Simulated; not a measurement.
**V_Si (−4) in a 126-atom cell of Si3N4 (P6_3/m)**

Aim: the structure, spin and electronic states of V_Si in Si3N4 (P6_3/m) with charge −4. The model is a cell of 126 host atoms with 1 Si taken out.

Main program and level: unnamed code; plane-wave PAW DFT, PBEsol and r2SCAN; relaxation and single points of a defect supercell at fixed charge in a uniform background.

This is a report of a sequence of runs, with most program output left out.

## (1) The structure

The cell holds 125 atoms: 53 Si and 72 N. Cell: a = 13.206 Å, b = 13.206 Å, c = 8.731 Å, α = 90.0°, β = 90.0°, γ = 120.0°. It derives from Si3N4 (space group P6_3/m). Nearest the centre at fractional (0.353, 0.473, 0.583): N61 at 1.73 Å, N112 at 1.74 Å, N70 at 1.74 Å, N66 at 1.74 Å, Si85 at 2.91 Å, Si2 at 2.91 Å, Si55 at 3.00 Å, Si51 at 3.00 Å. The cell carries charge −4.

Screening for the image-charge correction: ε∞ = (4.29, 4.29, 4.37), ε0 = (8.29, 8.29, 8.25), from a response run on this crystal (DFPT, PBEsol) at that run's own cell.

The cell's shortest repeat is 8.7 Å.

## (2) Relaxing the atoms, PBEsol

Each atom starts 0.05 Å or so off its site in a random direction: a symmetric start keeps its symmetry, and would miss off-centre moves and Jahn–Teller distortions. Forces are taken at one point at (¼, ¼, ¼). The cell holds 4 electrons more than the neutral one, with a uniform background that keeps it neutral on the whole.

The input, qm4.relax/input.yaml:

```yaml
crystal:
  lattice:
    - [11.43668588, 6.60297367, 0.0]
    - [-11.43668588, 6.60297367, 0.0]
    - [0.0, 0.0, 8.73076733]
  atoms:
    - { symbol: Si, position: [0.01950046, 0.80655545, 0.25] }
    - { symbol: Si, position: [0.3528338, 0.47322211, 0.25] }
    - { symbol: Si, position: [0.68616713, 0.13988878, 0.25] }
    - { symbol: Si, position: [0.21294502, 0.01950046, 0.08333333] }
    - { symbol: Si, position: [0.54627835, 0.68616713, 0.08333333] }
    - { symbol: Si, position: [0.87961168, 0.3528338, 0.08333333] }
    - { symbol: Si, position: [0.13988878, 0.45372165, 0.08333333] }
    - { symbol: Si, position: [0.47322211, 0.12038832, 0.08333333] }
    - { symbol: Si, position: [0.80655545, 0.78705498, 0.08333333] }
    - { symbol: Si, position: [0.19344455, 0.21294502, 0.25] }
    - { symbol: Si, position: [0.52677789, 0.87961168, 0.25] }
    - { symbol: Si, position: [0.86011122, 0.54627835, 0.25] }
    - { symbol: Si, position: [0.12038832, 0.6471662, 0.25] }
    - { symbol: Si, position: [0.45372165, 0.31383287, 0.25] }
    - { symbol: Si, position: [0.78705498, 0.98049954, 0.25] }
    - { symbol: Si, position: [0.31383287, 0.86011122, 0.08333333] }
    - { symbol: Si, position: [0.6471662, 0.52677789, 0.08333333] }
    - { symbol: Si, position: [0.98049954, 0.19344455, 0.08333333] }
    - { symbol: "N", position: [0.0, 0.66666667, 0.25] }
    - { symbol: "N", position: [0.33333333, 0.33333333, 0.25] }
    - { symbol: "N", position: [0.66666667, 0.0, 0.25] }
    - { symbol: "N", position: [0.0, 0.33333333, 0.08333333] }
    - { symbol: "N", position: [0.33333333, 0.0, 0.08333333] }
    - { symbol: "N", position: [0.66666667, 0.66666667, 0.08333333] }
    - { symbol: "N", position: [0.21345843, 0.45653274, 0.25] }
    - { symbol: "N", position: [0.54679176, 0.12319941, 0.25] }
    - { symbol: "N", position: [0.8801251, 0.78986608, 0.25] }
    - { symbol: "N", position: [0.09025902, 0.8801251, 0.08333333] }
    - { symbol: "N", position: [0.42359235, 0.54679176, 0.08333333] }
    - { symbol: "N", position: [0.75692569, 0.21345843, 0.08333333] }
    - { symbol: "N", position: [0.12319941, 0.57640765, 0.08333333] }
    - { symbol: "N", position: [0.45653274, 0.24307431, 0.08333333] }
    - { symbol: "N", position: [0.78986608, 0.90974098, 0.08333333] }
    - { symbol: "N", position: [0.21013392, 0.09025902, 0.25] }
    - { symbol: "N", position: [0.54346726, 0.75692569, 0.25] }
    - { symbol: "N", position: [0.87680059, 0.42359235, 0.25] }
    - { symbol: "N", position: [0.1198749, 0.21013392, 0.08333333] }
    - { symbol: "N", position: [0.45320824, 0.87680059, 0.08333333] }
    - { symbol: "N", position: [0.78654157, 0.54346726, 0.08333333] }
    - { symbol: "N", position: [0.24307431, 0.78654157, 0.25] }
    - { symbol: "N", position: [0.57640765, 0.45320824, 0.25] }
    - { symbol: "N", position: [0.90974098, 0.1198749, 0.25] }
    - { symbol: Si, position: [0.01950046, 0.80655545, 0.58333333] }
    - { symbol: Si, position: [0.68616713, 0.13988878, 0.58333333] }
    - { symbol: Si, position: [0.21294502, 0.01950046, 0.41666667] }
    - { symbol: Si, position: [0.54627835, 0.68616713, 0.41666667] }
    - { symbol: Si, position: [0.87961168, 0.3528338, 0.41666667] }
    - { symbol: Si, position: [0.13988878, 0.45372165, 0.41666667] }
    - { symbol: Si, position: [0.47322211, 0.12038832, 0.41666667] }
    - { symbol: Si, position: [0.80655545, 0.78705498, 0.41666667] }
    - { symbol: Si, position: [0.19344455, 0.21294502, 0.58333333] }
    - { symbol: Si, position: [0.52677789, 0.87961168, 0.58333333] }
    - { symbol: Si, position: [0.86011122, 0.54627835, 0.58333333] }
    - { symbol: Si, position: [0.12038832, 0.6471662, 0.58333333] }
    - { symbol: Si, position: [0.45372165, 0.31383287, 0.58333333] }
    - { symbol: Si, position: [0.78705498, 0.98049954, 0.58333333] }
    - { symbol: Si, position: [0.31383287, 0.86011122, 0.41666667] }
    - { symbol: Si, position: [0.6471662, 0.52677789, 0.41666667] }
    - { symbol: Si, position: [0.98049954, 0.19344455, 0.41666667] }
    - { symbol: "N", position: [0.0, 0.66666667, 0.58333333] }
    - { symbol: "N", position: [0.33333333, 0.33333333, 0.58333333] }
    - { symbol: "N", position: [0.66666667, 0.0, 0.58333333] }
    - { symbol: "N", position: [0.0, 0.33333333, 0.41666667] }
    - { symbol: "N", position: [0.33333333, 0.0, 0.41666667] }
    - { symbol: "N", position: [0.66666667, 0.66666667, 0.41666667] }
    - { symbol: "N", position: [0.21345843, 0.45653274, 0.58333333] }
    - { symbol: "N", position: [0.54679176, 0.12319941, 0.58333333] }
    - { symbol: "N", position: [0.8801251, 0.78986608, 0.58333333] }
    - { symbol: "N", position: [0.09025902, 0.8801251, 0.41666667] }
    - { symbol: "N", position: [0.42359235, 0.54679176, 0.41666667] }
    - { symbol: "N", position: [0.75692569, 0.21345843, 0.41666667] }
    - { symbol: "N", position: [0.12319941, 0.57640765, 0.41666667] }
    - { symbol: "N", position: [0.45653274, 0.24307431, 0.41666667] }
    - { symbol: "N", position: [0.78986608, 0.90974098, 0.41666667] }
    - { symbol: "N", position: [0.21013392, 0.09025902, 0.58333333] }
    - { symbol: "N", position: [0.54346726, 0.75692569, 0.58333333] }
    - { symbol: "N", position: [0.87680059, 0.42359235, 0.58333333] }
    - { symbol: "N", position: [0.1198749, 0.21013392, 0.41666667] }
    - { symbol: "N", position: [0.45320824, 0.87680059, 0.41666667] }
    - { symbol: "N", position: [0.78654157, 0.54346726, 0.41666667] }
    - { symbol: "N", position: [0.24307431, 0.78654157, 0.58333333] }
    - { symbol: "N", position: [0.57640765, 0.45320824, 0.58333333] }
    - { symbol: "N", position: [0.90974098, 0.1198749, 0.58333333] }
    - { symbol: Si, position: [0.01950046, 0.80655545, 0.91666667] }
    - { symbol: Si, position: [0.3528338, 0.47322211, 0.91666667] }
    - { symbol: Si, position: [0.68616713, 0.13988878, 0.91666667] }
    - { symbol: Si, position: [0.21294502, 0.01950046, 0.75] }
    - { symbol: Si, position: [0.54627835, 0.68616713, 0.75] }
    - { symbol: Si, position: [0.87961168, 0.3528338, 0.75] }
    - { symbol: Si, position: [0.13988878, 0.45372165, 0.75] }
    - { symbol: Si, position: [0.47322211, 0.12038832, 0.75] }
    - { symbol: Si, position: [0.80655545, 0.78705498, 0.75] }
    - { symbol: Si, position: [0.19344455, 0.21294502, 0.91666667] }
    - { symbol: Si, position: [0.52677789, 0.87961168, 0.91666667] }
    - { symbol: Si, position: [0.86011122, 0.54627835, 0.91666667] }
    - { symbol: Si, position: [0.12038832, 0.6471662, 0.91666667] }
    - { symbol: Si, position: [0.45372165, 0.31383287, 0.91666667] }
    - { symbol: Si, position: [0.78705498, 0.98049954, 0.91666667] }
    - { symbol: Si, position: [0.31383287, 0.86011122, 0.75] }
    - { symbol: Si, position: [0.6471662, 0.52677789, 0.75] }
    - { symbol: Si, position: [0.98049954, 0.19344455, 0.75] }
    - { symbol: "N", position: [0.0, 0.66666667, 0.91666667] }
    - { symbol: "N", position: [0.33333333, 0.33333333, 0.91666667] }
    - { symbol: "N", position: [0.66666667, 0.0, 0.91666667] }
    - { symbol: "N", position: [0.0, 0.33333333, 0.75] }
    - { symbol: "N", position: [0.33333333, 0.0, 0.75] }
    - { symbol: "N", position: [0.66666667, 0.66666667, 0.75] }
    - { symbol: "N", position: [0.21345843, 0.45653274, 0.91666667] }
    - { symbol: "N", position: [0.54679176, 0.12319941, 0.91666667] }
    - { symbol: "N", position: [0.8801251, 0.78986608, 0.91666667] }
    - { symbol: "N", position: [0.09025902, 0.8801251, 0.75] }
    - { symbol: "N", position: [0.42359235, 0.54679176, 0.75] }
    - { symbol: "N", position: [0.75692569, 0.21345843, 0.75] }
    - { symbol: "N", position: [0.12319941, 0.57640765, 0.75] }
    - { symbol: "N", position: [0.45653274, 0.24307431, 0.75] }
    - { symbol: "N", position: [0.78986608, 0.90974098, 0.75] }
    - { symbol: "N", position: [0.21013392, 0.09025902, 0.91666667] }
    - { symbol: "N", position: [0.54346726, 0.75692569, 0.91666667] }
    - { symbol: "N", position: [0.87680059, 0.42359235, 0.91666667] }
    - { symbol: "N", position: [0.1198749, 0.21013392, 0.75] }
    - { symbol: "N", position: [0.45320824, 0.87680059, 0.75] }
    - { symbol: "N", position: [0.78654157, 0.54346726, 0.75] }
    - { symbol: "N", position: [0.24307431, 0.78654157, 0.91666667] }
    - { symbol: "N", position: [0.57640765, 0.45320824, 0.91666667] }
    - { symbol: "N", position: [0.90974098, 0.1198749, 0.91666667] }
  host:
    repeats: [1, 1, 3]
    atoms:
      - { symbol: Si, position: [0.01950046, 0.80655545, 0.75] }
      - { symbol: Si, position: [0.3528338, 0.47322211, 0.75] }
      # ... 40 more atoms of the perfect host
total_charge: -4
basis:
  ecutwfc: 420
  xc_grid: 2
hamiltonian:
  xc: pbesol
  pseudopotentials: { kind: paw, paw: { folder: soft_1 }, xc_functional: pbe }
kpoints:
  mp_grid: { grid: [1, 1, 1], shift: [0.25, 0.25, 0.25] }
scf:
  occupations: { method: fixed }
  max_iter: 100
output:
  forces: true
  charged_corrections:
    epsilon: [4.29, 4.29, 4.37]
    static_epsilon: [8.29, 8.29, 8.25]
    defect_position: [0.352834, 0.473222, 0.583333]
relax:
  f_tol: 0.02
  max_steps: 80
  random_displacement: { amplitude: 0.05, seed: 8734 }
checkpoint:
  write: "../qm4.relax.run"
  compress: false
  write_wavefunctions: true
  write_every: 100000
```

Run with:

```console
> dft run input.yaml --threads 4 --pin off --max-ram 15073MiB --backend cpu --events-out ev --progress --plain --runs-dir out
```

Run time: 3.6 min. Hardware: 4 threads of Arm Neoverse V2, shared host; peak memory 3 GiB.

Step by step:

```
step  energy less that of the first step (eV)  largest force component (eV/Å)
   1                                   0.0000                          6.5727
   2                                  -5.3920                          3.6107
   3                                  -7.7280                          0.7229
   4                                  -7.5548                          1.4581
   5                                  -7.8691                          0.0475
   6                                  -7.8710                          0.0212
   7                                  -7.8713                          0.0052
```

Relaxation step 4 was tried and not accepted.

The atoms that moved most (Å, from the sites as typed, ahead of the random displacement, the mean shift of all atoms taken out):

| atom | dx | dy | dz | length |
| --- | --- | --- | --- | --- |
| N112 | 0.194 | 0.102 | 0.129 | 0.254 |
| N70 | 0.194 | 0.102 | -0.129 | 0.254 |
| N75 | -0.021 | -0.133 | 0.000 | 0.135 |
| N61 | 0.092 | -0.087 | 0.000 | 0.127 |
| N66 | -0.059 | -0.068 | 0.000 | 0.090 |
| N82 | 0.077 | 0.013 | 0.000 | 0.078 |
| Si2 | 0.002 | 0.029 | 0.072 | 0.078 |
| Si85 | 0.002 | 0.029 | -0.071 | 0.077 |

The largest force component ends at 0.0052 eV/Å, within the tolerance of 0.02 eV/Å. The energy fell by 7.87 eV, counted from the randomly displaced start.

The atoms nearest to the centre after the run:

```
atom  distance (Å)
 N66         1.822
 N61         1.866
N112         1.911
 N70         1.911
Si85         2.839
 Si2         2.839
Si55         2.940
Si51         2.953
Si90         2.998
Si48         2.999
```

## (3) Single point

The relaxed structure is kept and the sampling changed to a 2×2×2 shifted mesh. This run also reports how far each state near the gap is spread.

The sampling is now a 2×2×2 shifted mesh.

The input, qm4.point/input.yaml:

```yaml
crystal:
  checkpoint: "../qm4.relax.run"
  host: checkpoint
total_charge: -4
basis:
  ecutwfc: 420
  xc_grid: 2
hamiltonian:
  xc: pbesol
  pseudopotentials: { kind: paw, paw: { folder: soft_1 }, xc_functional: pbe }
kpoints:
  mp_grid: { grid: [2, 2, 2], shift: [0.5, 0.5, 0.5] }
scf:
  occupations: { method: fermi_dirac, width: 0.01 }
  max_iter: 100
output:
  forces: true
  eigenvalues: true
  charged_corrections:
    epsilon: [4.29, 4.29, 4.37]
    static_epsilon: [8.29, 8.29, 8.25]
    defect_position: [0.352834, 0.473222, 0.583333]
  eigenstates: { localisation: true }
  populations: true
checkpoint:
  read: "../qm4.relax.run"
  write: "../qm4.point.run"
  compress: false
  write_wavefunctions: false
  write_every: 100000
```

Wall time 3.1 min (4 threads); peak memory 8.8 GiB; 12 min of CPU time.

Under PBEsol at a 2×2×2 shifted mesh the largest force component on this structure is 0.01 eV/Å.

States next to the filling edge at the first k-point, on the run's own zero (eigenstates.tsv). The participation number counts the atoms that a state is spread over, of 125; bands count from 0.

```
spin  band  energy (eV)  occupation  participation  largest share on  share
both   282        8.145        2.00            9.0               N66   0.25
both   283        8.328        2.00            6.8               N70   0.27
both   284        8.555        2.00            8.6               N70   0.19
both   285        8.701        2.00            7.2               N66   0.29
both   286        8.866        2.00            4.4               N61   0.45
both   287        8.989        2.00            5.7               N61   0.36
both   288       12.300        0.00           83.7               Si3   0.02
both   289       12.414        0.00           76.3              Si99   0.04
both   290       12.461        0.00          100.0              Si13   0.02
both   291       12.526        0.00           61.6              Si50   0.03
both   292       12.608        0.00           66.1              Si86   0.04
```

Under PBEsol at the first k-point of a 2×2×2 shifted mesh, the highest filled state is spread over 6 of 125 atoms, and the lowest empty one, 3.31 eV above it, is spread over 84 of 125 atoms.

Valence electrons by atom (Löwdin), nearest atoms first, with the excess over far atoms of the same element, which can also hold differences between inequivalent host sites (the log counts sites from 0):

```csv
atom,distance from the centre (Å),electrons,excess
N66,1.82,5.904,-0.016
N61,1.87,5.913,-0.007
N112,1.91,5.927,0.008
N70,1.91,5.927,0.007
Si85,2.84,2.683,0.017
Si2,2.84,2.683,0.017
Si55,2.94,2.697,0.031
Si51,2.95,2.707,0.041
```

## (4) Single point, r2SCAN

r2SCAN on the same structure is run to see how far the result rests on the functional, though not on the errors that semilocal functionals share; the sampling changes too, to one point at (¼, ¼, ¼), so differences hold both changes.

The sampling is now one point at (¼, ¼, ¼).

The input, qm4.r2scan/input.yaml:

```yaml
crystal:
  checkpoint: "../qm4.relax.run"
  host: checkpoint
total_charge: -4
basis:
  ecutwfc: 500
  xc_grid: 2
hamiltonian:
  xc: r2scan
  pseudopotentials: { kind: paw, paw: { folder: soft_1 } }
kpoints:
  mp_grid: { grid: [1, 1, 1], shift: [0.25, 0.25, 0.25] }
scf:
  occupations: { method: fermi_dirac, width: 0.01 }
  max_iter: 100
output:
  forces: true
  eigenvalues: true
  charged_corrections:
    epsilon: [4.29, 4.29, 4.37]
    static_epsilon: [8.29, 8.29, 8.25]
    defect_position: [0.352834, 0.473222, 0.583333]
checkpoint:
  write: "../qm4.r2scan.run"
  compress: false
  write_wavefunctions: false
  write_every: 100000
```

It took 76 s on 4 threads; peak memory 3.7 GiB; 4.9 min of CPU time.

Under r2SCAN at one point at (¼, ¼, ¼) the largest force component on this structure is 0.38 eV/Å, so it isn't at rest in these settings. Filled and empty levels lie 3.92 eV apart, against 3.31 eV under PBEsol at the same k-points.

From the caveats of place-levels on the PBEsol run of this state at a 2×2×2 shifted mesh, each cut to its opening words:

- charge −4: it parts from the run at its places by a charge that spreads by about 2.4 Å along one vector (1.5 Å or more is wide), by its potential at epsilon [4.29, 4.29, [...]

## (5) What came out

| Quantity | Value |
| --- | --- |
| charge | −4 |
| total moment | none, the run has no spin polarisation |
| energy gained in the first finished relaxation of this state as set up | 7.87 eV, from the randomly displaced start |
| largest displacement from the ideal sites (PBEsol) | 0.25 Å |
| atoms nearest to the centre (PBEsol) | N 1.82, N 1.87, N 1.91, N 1.91, Si 2.84, Si 2.84 Å |
| highest filled state at the first k-point | spread over 6 of 125 atoms |
| lowest empty state at the first k-point | 3.31 eV above it, spread over 84 of 125 atoms |

What this shows: At charge −4 the cell relaxes by 7.87 eV from its start (a figure that depends in part on that start) in its first finished relaxation; after the last one (PBEsol) atoms stand up to 0.25 Å from the ideal sites; at the first k-point the highest filled state is spread over 6 of 125 atoms and the lowest empty one lies 3.31 eV above it. place-levels (PBEsol) holds charge −4 at 0 μB, and puts (−3/−4) at 2.33 eV above the valence top, with a gap of 4.19 eV. The energy fell by 7.871 eV from the randomly displaced start; against the sites as typed, N112 ends farthest off, by 0.25 Å, once the mean shift is taken out. Against a neutral run at the same places, place-levels reads the difference in charge as wide (2.39 Å where it is widest against the cell, wide from 1.51 Å); the carrier so read can be that of either run. Keep in mind: the images are only 8.7 Å apart; PBEsol makes the gap too small and tends to spread out bound carriers.

[Logs are printed without paths, hosts, clocks, repeated set-up lines and the standing remarks that a program may print on its own settings, such as how far it seeks lower states.]

[Hosts, paths, dates, database ids (printed as entryN), source tags and the programs' standing remarks are cut or masked in the printed files.]

[A defect's name tells the site on which it was built; relaxed atoms can leave that site.]

[For some hosts the program warned that the k-mesh of the response run may be too coarse for force constants and the static dielectric constant; such warnings are not shown here.]
